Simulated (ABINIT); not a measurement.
# Calcium (Fm-3m): phonons and their coupling to the electrons, part 3 of 5

Aim: phonons of metallic Calcium (Fm-3m) and how strongly they couple to the electrons.

ABINIT 10.8.3; DFT PBE, scalar-relativistic, plane waves, PseudoDojo norm-conserving pseudopotentials.

So far. Step 3 (Relaxing the cell and atoms): The volume changes by -3.2 % in this run and stands -3.2 % from the first cell. Step 4 (Self-consistent run for the response): The cell stands at -0.37 GPa: the relaxation ran with a smoothed and higher cutoff, and the difference is a stress of the finite basis. The relaxed cell has a = 5.528 Å (conventional setting).

### Step 7. Interpolated phonon bands

anaddb transforms the dynamical matrices to force constants and back along the path; points of the mesh come back as solved, but for the sum rule and, in polar crystals, the LO-TO term at Γ; the rest is interpolation.

Contents of anaddb.abi:

```
ddb_filepath "all_DDB"
output_file "anaddb.abo"
outdata_prefix "anaddb"
ifcflag 1
ngqpt 4 4 4
nqshft 1
q1shft 0.0 0.0 0.0
asr 1
chneut 0
dipdip 0
dipquad 0
quadquad 0
enunit 0
eivec 0
nph1l 62
qph1l 
    0.0 0.0 0.0 1.0
    0.05 0.0 0.05 1.0
    0.1 0.0 0.1 1.0
    0.15 0.0 0.15 1.0
    0.2 0.0 0.2 1.0
    0.25 0.0 0.25 1.0
    0.3 0.0 0.3 1.0
    0.35 0.0 0.35 1.0
    0.4 0.0 0.4 1.0
    0.45 0.0 0.45 1.0
    0.5 0.0 0.5 1.0
    0.5125 0.025 0.5125 1.0
    0.525 0.05 0.525 1.0
    0.5375 0.075 0.5375 1.0
    0.55 0.1 0.55 1.0
    0.5625 0.125 0.5625 1.0
    0.575 0.15 0.575 1.0
    0.5875 0.175 0.5875 1.0
    0.6 0.2 0.6 1.0
    0.6125 0.225 0.6125 1.0
    0.625 0.25 0.625 1.0
    0.375 0.375 0.75 1.0
    0.3375 0.3375 0.675 1.0
    0.3 0.3 0.6 1.0
    0.2625 0.2625 0.525 1.0
    0.225 0.225 0.45 1.0
    0.1875 0.1875 0.375 1.0
    0.15 0.15 0.3 1.0
    0.1125 0.1125 0.225 1.0
    0.075 0.075 0.15 1.0
    0.0375 0.0375 0.075 1.0
    0.0 0.0 0.0 1.0
    0.05 0.05 0.05 1.0
    0.1 0.1 0.1 1.0
    0.15 0.15 0.15 1.0
    0.2 0.2 0.2 1.0
    0.25 0.25 0.25 1.0
    0.3 0.3 0.3 1.0
    0.35 0.35 0.35 1.0
    0.4 0.4 0.4 1.0
    0.45 0.45 0.45 1.0
    0.5 0.5 0.5 1.0
    0.5 0.475 0.525 1.0
    0.5 0.45 0.55 1.0
    0.5 0.425 0.575 1.0
    0.5 0.4 0.6 1.0
    0.5 0.375 0.625 1.0
    0.5 0.35 0.65 1.0
    0.5 0.325 0.675 1.0
    0.5 0.3 0.7 1.0
    0.5 0.275 0.725 1.0
    0.5 0.25 0.75 1.0
    0.5 0.225 0.725 1.0
    0.5 0.2 0.7 1.0
    0.5 0.175 0.675 1.0
    0.5 0.15 0.65 1.0
    0.5 0.125 0.625 1.0
    0.5 0.1 0.6 1.0
    0.5 0.075 0.575 1.0
    0.5 0.05 0.55 1.0
    0.5 0.025 0.525 1.0
    0.5 0.0 0.5 1.0
```

Contents of mrgddb.in:

```
all_DDB
merged
8
dfpt_gammao_DDB
dfpt_qo_DS1_DDB
dfpt_qo_DS2_DDB
dfpt_qo_DS3_DDB
dfpt_qo_DS4_DDB
dfpt_qo_DS5_DDB
dfpt_qo_DS6_DDB
dfpt_qo_DS7_DDB
```

The run is started by

```bash
$ mrgddb < mrgddb.in > mrgddb.log
$ OMP_NUM_THREADS=1 anaddb anaddb.abi > anaddb.log
```

Numbers of over 12 decimals in the logs are rounded to 6 here.

anaddb.abo, the main output file:

```text
[banners, grids, parts of the stress and lines that vanish by symmetry left out]
-outvars_anaddb: echo values of input variables ----------------------

 Flags :
[...]
Phonon wavevector (reduced coordinates) :  0.00000  0.00000  0.00000
 Phonon energies in Hartree :
[...]
Phonon frequencies in cm-1    :
-  0.000000E+00  0.000000E+00  0.000000E+00
[...]
Phonon wavevector (reduced coordinates) :  0.05000  0.00000  0.05000
 Phonon energies in Hartree :
[...]
Phonon frequencies in cm-1    :
-  1.975057E+01  1.975057E+01  2.263500E+01
[...]
Phonon wavevector (reduced coordinates) :  0.10000  0.00000  0.10000
 Phonon energies in Hartree :
[...]
Phonon frequencies in cm-1    :
-  3.902452E+01  3.902452E+01  4.527804E+01
[...]
Phonon wavevector (reduced coordinates) :  0.15000  0.00000  0.15000
 Phonon energies in Hartree :
[...]
Phonon frequencies in cm-1    :
-  5.739754E+01  5.739754E+01  6.778061E+01
[...]
Phonon wavevector (reduced coordinates) :  0.20000  0.00000  0.20000
 Phonon energies in Hartree :
[...]
Phonon frequencies in cm-1    :
-  7.448410E+01  7.448410E+01  8.971705E+01
  Phonon wavevector (reduced coordinates) :  0.25000  0.00000  0.25000
 Phonon energies in Hartree :
[...]
Phonon frequencies in cm-1    :
-  8.987420E+01  8.987420E+01  1.103553E+02
  Phonon wavevector (reduced coordinates) :  0.30000  0.00000  0.30000
 Phonon energies in Hartree :
[...]
Phonon frequencies in cm-1    :
-  1.031058E+02  1.031058E+02  1.287576E+02
  Phonon wavevector (reduced coordinates) :  0.35000  0.00000  0.35000
 Phonon energies in Hartree :
[...]
Phonon frequencies in cm-1    :
-  1.137287E+02  1.137287E+02  1.439811E+02
  Phonon wavevector (reduced coordinates) :  0.40000  0.00000  0.40000
 Phonon energies in Hartree :
[...]
Phonon frequencies in cm-1    :
-  1.214179E+02  1.214179E+02  1.552772E+02
  Phonon wavevector (reduced coordinates) :  0.45000  0.00000  0.45000
 Phonon energies in Hartree :
[...]
Phonon frequencies in cm-1    :
-  1.260327E+02  1.260327E+02  1.621880E+02
  Phonon wavevector (reduced coordinates) :  0.50000  0.00000  0.50000
 Phonon energies in Hartree :
[...]
Phonon frequencies in cm-1    :
-  1.275655E+02  1.275655E+02  1.645086E+02
  Phonon wavevector (reduced coordinates) :  0.51250  0.02500  0.51250
 Phonon energies in Hartree :
[...]
Phonon frequencies in cm-1    :
-  1.274001E+02  1.276265E+02  1.644140E+02
  Phonon wavevector (reduced coordinates) :  0.52500  0.05000  0.52500
 Phonon energies in Hartree :
[...]
Phonon frequencies in cm-1    :
-  1.269049E+02  1.278092E+02  1.641293E+02
  Phonon wavevector (reduced coordinates) :  0.53750  0.07500  0.53750
 Phonon energies in Hartree :
[...]
Phonon frequencies in cm-1    :
-  1.260837E+02  1.281136E+02  1.636520E+02
[...]
Phonon wavevector (reduced coordinates) :  0.50000  0.17500  0.67500
 Phonon energies in Hartree :
[...]
Phonon frequencies in cm-1    :
-  1.120070E+02  1.381335E+02  1.553192E+02
  Phonon wavevector (reduced coordinates) :  0.50000  0.15000  0.65000
 Phonon energies in Hartree :
[...]
Phonon frequencies in cm-1    :
-  1.149203E+02  1.355446E+02  1.576989E+02
  Phonon wavevector (reduced coordinates) :  0.50000  0.12500  0.62500
 Phonon energies in Hartree :
[...]
Phonon frequencies in cm-1    :
-  1.180516E+02  1.332355E+02  1.597601E+02
  Phonon wavevector (reduced coordinates) :  0.50000  0.10000  0.60000
 Phonon energies in Hartree :
[...]
Phonon frequencies in cm-1    :
-  1.210875E+02  1.312634E+02  1.614670E+02
  Phonon wavevector (reduced coordinates) :  0.50000  0.07500  0.57500
 Phonon energies in Hartree :
[...]
Phonon frequencies in cm-1    :
-  1.237503E+02  1.296765E+02  1.627997E+02
  Phonon wavevector (reduced coordinates) :  0.50000  0.05000  0.55000
 Phonon energies in Hartree :
[...]
Phonon frequencies in cm-1    :
-  1.258154E+02  1.285138E+02  1.637506E+02
  Phonon wavevector (reduced coordinates) :  0.50000  0.02500  0.52500
 Phonon energies in Hartree :
[...]
Phonon frequencies in cm-1    :
-  1.271198E+02  1.278041E+02  1.643194E+02
  Phonon wavevector (reduced coordinates) :  0.50000  0.00000  0.50000
 Phonon energies in Hartree :
[...]
Phonon frequencies in cm-1    :
-  1.275655E+02  1.275655E+02  1.645086E+02
-
```

Wall time 0.51 s (1 thread of Arm Neoverse V1, shared host).

Read from the output:

```yaml
lowest_frequency_on_the_path: 0 cm⁻¹
```

Anaddb. The phonon branches at the labelled points (cm⁻¹):

| point | branch 1 | branch 2 | branch 3 |
| --- | --- | --- | --- |
| Γ | 0 | 0 | 0 |
| halfway | 90 | 90 | 110 |
| X | 128 | 128 | 164 |
| halfway | 124 | 129 | 162 |
| U | 112 | 133 | 154 |
| jump to K | 112 | 133 | 154 |
| halfway | 52 | 97 | 121 |
| Γ | 0 | 0 | 0 |
| halfway | 53 | 53 | 115 |
| L | 76 | 76 | 152 |
| halfway | 93 | 118 | 151 |
| W | 108 | 147 | 147 |
| halfway | 118 | 133 | 160 |
| X | 128 | 128 | 164 |

The phonon branches as a text plot (rows in cm⁻¹):

```
    161 |           *****                                    ****
    154 |         **     **                     ******      *
    147 |        *         *                   *      ******
    141 |                   *                 *            **
    134 |               **** ***                        *    **
    127 |       *   ****     **              *         *       **
    120 |         **    *       *                     *       *
    113 |      * *       **    *            *               **
    106 |       *                *                   *   ***
     99 |                  *    *          *           **
     93 |    ***            *                       * *
     86 |                         **               ***
     79 |                    **  *        *      ***
     72 |    **                                **
     65 |   *                  *              *
     58 |   *                     ***        *
     51 |                       *        *  *
     45 |  *                        *      *
     38 |  *                     *
     31 |                         ** *    *
     24 | *                          *  **
     17 | *                         *
     10 |                            *  *
      3 |*                            **
         Γ           X  U|K            Γ         L        W     X
```

All branches are real along the path.

### Step 8. Density of states

Sums over the zone need many more wavevectors than were solved, so the interpolation is sampled on a dense mesh.

Contents of anaddb.abi:

```
ddb_filepath "all_DDB"
output_file "anaddb.abo"
outdata_prefix "anaddb"
ifcflag 1
ngqpt 4 4 4
nqshft 1
q1shft 0.0 0.0 0.0
asr 1
chneut 0
dipdip 0
dipquad 0
quadquad 0
prtdos 2
ng2qpt 14 14 14
dosdeltae 4.5563e-06
ntemper 11
temperinc 100.0
tempermin 0.0
```

The run is started by

```bash
$ OMP_NUM_THREADS=1 anaddb anaddb.abi > anaddb.log
```

anaddb.abo, the main output file:

```text
[banners, grids, parts of the stress and lines that vanish by symmetry left out]
-outvars_anaddb: echo values of input variables ----------------------

 Flags :
     ifcflag         1
 Miscellaneous information :
         asr         1
      chneut         0
 Interatomic Force Constants Inputs :
      dipdip         0
     dipquad         0
    quadquad         0
      ifcana         0
      ifcout         0
 Description of grid 1 :
        brav         1
       ngqpt         4         4         4
      nqshft         1
      q1shft
                     0.00000000E+00  0.00000000E+00  0.00000000E+00
 Phonon DOS information :
   dosdeltae  4.55630000E-06
    dossmear  4.55633525E-06
 Description of grid 2 (Fourier interp. or BZ sampling):
      ng2qpt        14        14        14
      ngrids         4
      q2shft         0.00000000E+00  0.00000000E+00  0.00000000E+00

================================================================================

 read the DDB information and perform some checks

  ==== Info on the Cryst% object ====
 Real(R)+Recip(G) space primitive vectors, cartesian coordinates (Bohr,Bohr^-1):
 R(1)=  0.0000000  5.2229471  5.2229471  G(1)= -0.0957314  0.0957314  0.0957314
 R(2)=  5.2229471  0.0000000  5.2229471  G(2)=  0.0957314 -0.0957314  0.0957314
 R(3)=  5.2229471  5.2229471  0.0000000  G(3)=  0.0957314  0.0957314 -0.0957314
 Unit cell volume ucvol=  2.8495539E+02 bohr^3
 Angles (23,13,12)=  6.00000000E+01  6.00000000E+01  6.00000000E+01 degrees
 Time-reversal symmetry is present
 Reduced atomic positions [iatom, xred, symbol]:
    1)    0.0000000  0.0000000  0.0000000  Ca

 DDB file with 8 blocks has been read.

================================================================================

 Calculation of the interatomic forces

       Homogeneous q point set in the B.Z.
 Grid q points  :       64
  1)   0.00000000E+00  0.00000000E+00  0.00000000E+00
  2)   2.50000000E-01  0.00000000E+00  0.00000000E+00
  3)   5.00000000E-01  0.00000000E+00  0.00000000E+00
  4)  -2.50000000E-01  0.00000000E+00  0.00000000E+00
  5)   0.00000000E+00  2.50000000E-01  0.00000000E+00
  6)   2.50000000E-01  2.50000000E-01  0.00000000E+00
  7)   5.00000000E-01  2.50000000E-01  0.00000000E+00
  8)  -2.50000000E-01  2.50000000E-01  0.00000000E+00
  9)   0.00000000E+00  5.00000000E-01  0.00000000E+00
 10)   2.50000000E-01  5.00000000E-01  0.00000000E+00
 11)   5.00000000E-01  5.00000000E-01  0.00000000E+00
 12)  -2.50000000E-01  5.00000000E-01  0.00000000E+00
 13)   0.00000000E+00 -2.50000000E-01  0.00000000E+00
 14)   2.50000000E-01 -2.50000000E-01  0.00000000E+00
[...]
58)   2.50000000E-01  5.00000000E-01 -2.50000000E-01
 59)   5.00000000E-01  5.00000000E-01 -2.50000000E-01
 60)  -2.50000000E-01  5.00000000E-01 -2.50000000E-01
 61)   0.00000000E+00 -2.50000000E-01 -2.50000000E-01
 62)   2.50000000E-01 -2.50000000E-01 -2.50000000E-01
 63)   5.00000000E-01 -2.50000000E-01 -2.50000000E-01
 64)  -2.50000000E-01 -2.50000000E-01 -2.50000000E-01

 The interatomic forces have been obtained

================================================================================

 Calculation of phonon density of states

 Average speed of sound partial sums:     0.1397801021E-02 (at units)
-                                   =           3.0580 [km/s]

 Debye frequency from partial sums:     0.8279486181E-03 (Ha)
-                                 =     0.5447640209E+01 (THz)
-Debye temperature from partial sums:     0.2614454954E+03 (K)

 Average speed of sound:     0.1373783681E-02 (at units)
-                      =           3.0054 [km/s]

 Debye frequency from DOS:     0.8137226138E-03 (Ha)
-                        =     0.5354037598E+01 (THz)
-Debye temperature from DOS:     0.2569532785E+03 (K)

-
```

It took 0.55 s on 1 thread.

Read from the output:

| Property | Result |
| --- | --- |
| share of modes beyond 3i cm⁻¹ on the dense interpolated mesh | 0 |
| zero-point energy per atom | 20.7 meV |
| heat capacity at 300 K | 24.32 J/(mol atoms K) |
| vibrational entropy at 300 K | 42.10 J/(mol atoms K) |

The phonon density of states has structure finer than the step of the table below, so its rows give means over 10 cm⁻¹, whole bins alone (the curve runs from -30 to 195 cm⁻¹). Peaks (cm⁻¹: height): 106.0: 0.0376, 150.0: 0.0805.

Tetrahedra. The phonon density of states by wavenumber; means over each step:

| wavenumber (cm⁻¹) | phonon density of states (1/cm⁻¹/cell) |
| --- | --- |
| 0 | 4.5e-6 |
| 10 | 1.2e-4 |
| 20 | 8.2e-4 |
| 30 | 0.00222 |
| 40 | 0.00398 |
| 50 | 0.00622 |
| 60 | 0.00962 |
| 70 | 0.0147 |
| 80 | 0.0247 |
| 90 | 0.0291 |
| 100 | 0.0334 |
| 110 | 0.0326 |
| 120 | 0.0283 |
| 130 | 0.0318 |
| 140 | 0.0273 |
| 150 | 0.0473 |
| 160 | 0.00826 |
| 170 | 0 |

Harmonic thermodynamic functions per atom, summed over the density of states scaled to three modes an atom; melting is ignored. Thermodynamic functions:

| T (K) | F_vib (meV/atom) | S (J/mol-atom/K) | C_V (J/mol-atom/K) |
| --- | --- | --- | --- |
| 0 | 20.7 | 0 | 0 |
| 50 | 19.83 | 5.756 | 11.65 |
| 100 | 13.84 | 17.02 | 20.06 |
| 200 | -12.47 | 32.37 | 23.57 |
| 300 | -51.37 | 42.1 | 24.32 |
| 400 | -98.82 | 49.14 | 24.59 |
| 500 | -152.7 | 54.64 | 24.72 |
| 600 | -211.7 | 59.15 | 24.79 |
| 700 | -275.1 | 62.98 | 24.83 |
| 800 | -342.1 | 66.29 | 24.85 |
| 900 | -412.4 | 69.22 | 24.87 |
| 1000 | -485.5 | 71.84 | 24.89 |

At 300 K the heat capacity has reached 97 % of the Dulong-Petit value.

### Step 9. Levels on a dense mesh

The coupling is a sum over pairs of states at the Fermi level and needs a much denser mesh than the density does.

Contents of nscf.abi:

```
# bands on a dense mesh
iscf -2
getden_filepath "gso_DEN"
tolwfr 1.0d-16
nbdbuf 2
prtwf 1

# basis, mesh and filling
ecut 28.0
ngkpt 24 24 24
nshiftk 1
shiftk 0.0 0.0 0.0
istwfk *1
occopt 7
tsmear 0.01
nband 11
nstep 100
diemac 1000000.0
prtebands 0
prtgsr 0

# cell and atoms
acell 3*1.0 Angstrom
rprim 
    0.0 2.76386458 2.76386458
    2.76386458 0.0 2.76386458
    2.76386458 2.76386458 0.0
ntypat 1
znucl 20
natom 1
typat 1
xred 
    0.0 0.0 0.0
pp_dirpath "./pseudo"
pseudos "Ca.upf"
```

The run is started by

```bash
$ OMP_NUM_THREADS=1 mpirun -n 8 abinit nscf.abi > nscf.log
```

nscf.abo, the main output file:

```text
[banners, grids, parts of the stress and lines that vanish by symmetry left out]
- input  file    -> nscf.abi
- output file    -> nscf.abo
- root for input  files -> nscfi
[...]
Symmetries : space group Fm -3 m (#225); Bravais cF (face-center cubic)
[...]
mpw =        2044          nfft =       46656          nkpt =         413
[...]
== DATASET  1 ==================================================================
[...]
cutoff_energies: {ecut:  28.0, pawecutdg:  -1.0, }
[...]
-outvars: echo values of variables after computation
            acell      1.8897261259E+00  1.8897261259E+00  1.8897261259E+00 Bohr
================================================================================
```

Wall time 42 s (8 MPI ranks); 5.6 min of CPU time.

(Part 3 of 5 ends here.)

[Host names and launcher messages were left out of these logs when they were recorded.]

[Logs are printed without paths, hosts, clocks, repeated set-up lines and the standing remarks that a program may print on its own settings, such as how far it seeks lower states.]

[Hosts, paths, dates, database ids (printed as entryN), source tags and the programs' standing remarks are cut or masked in the printed files.]
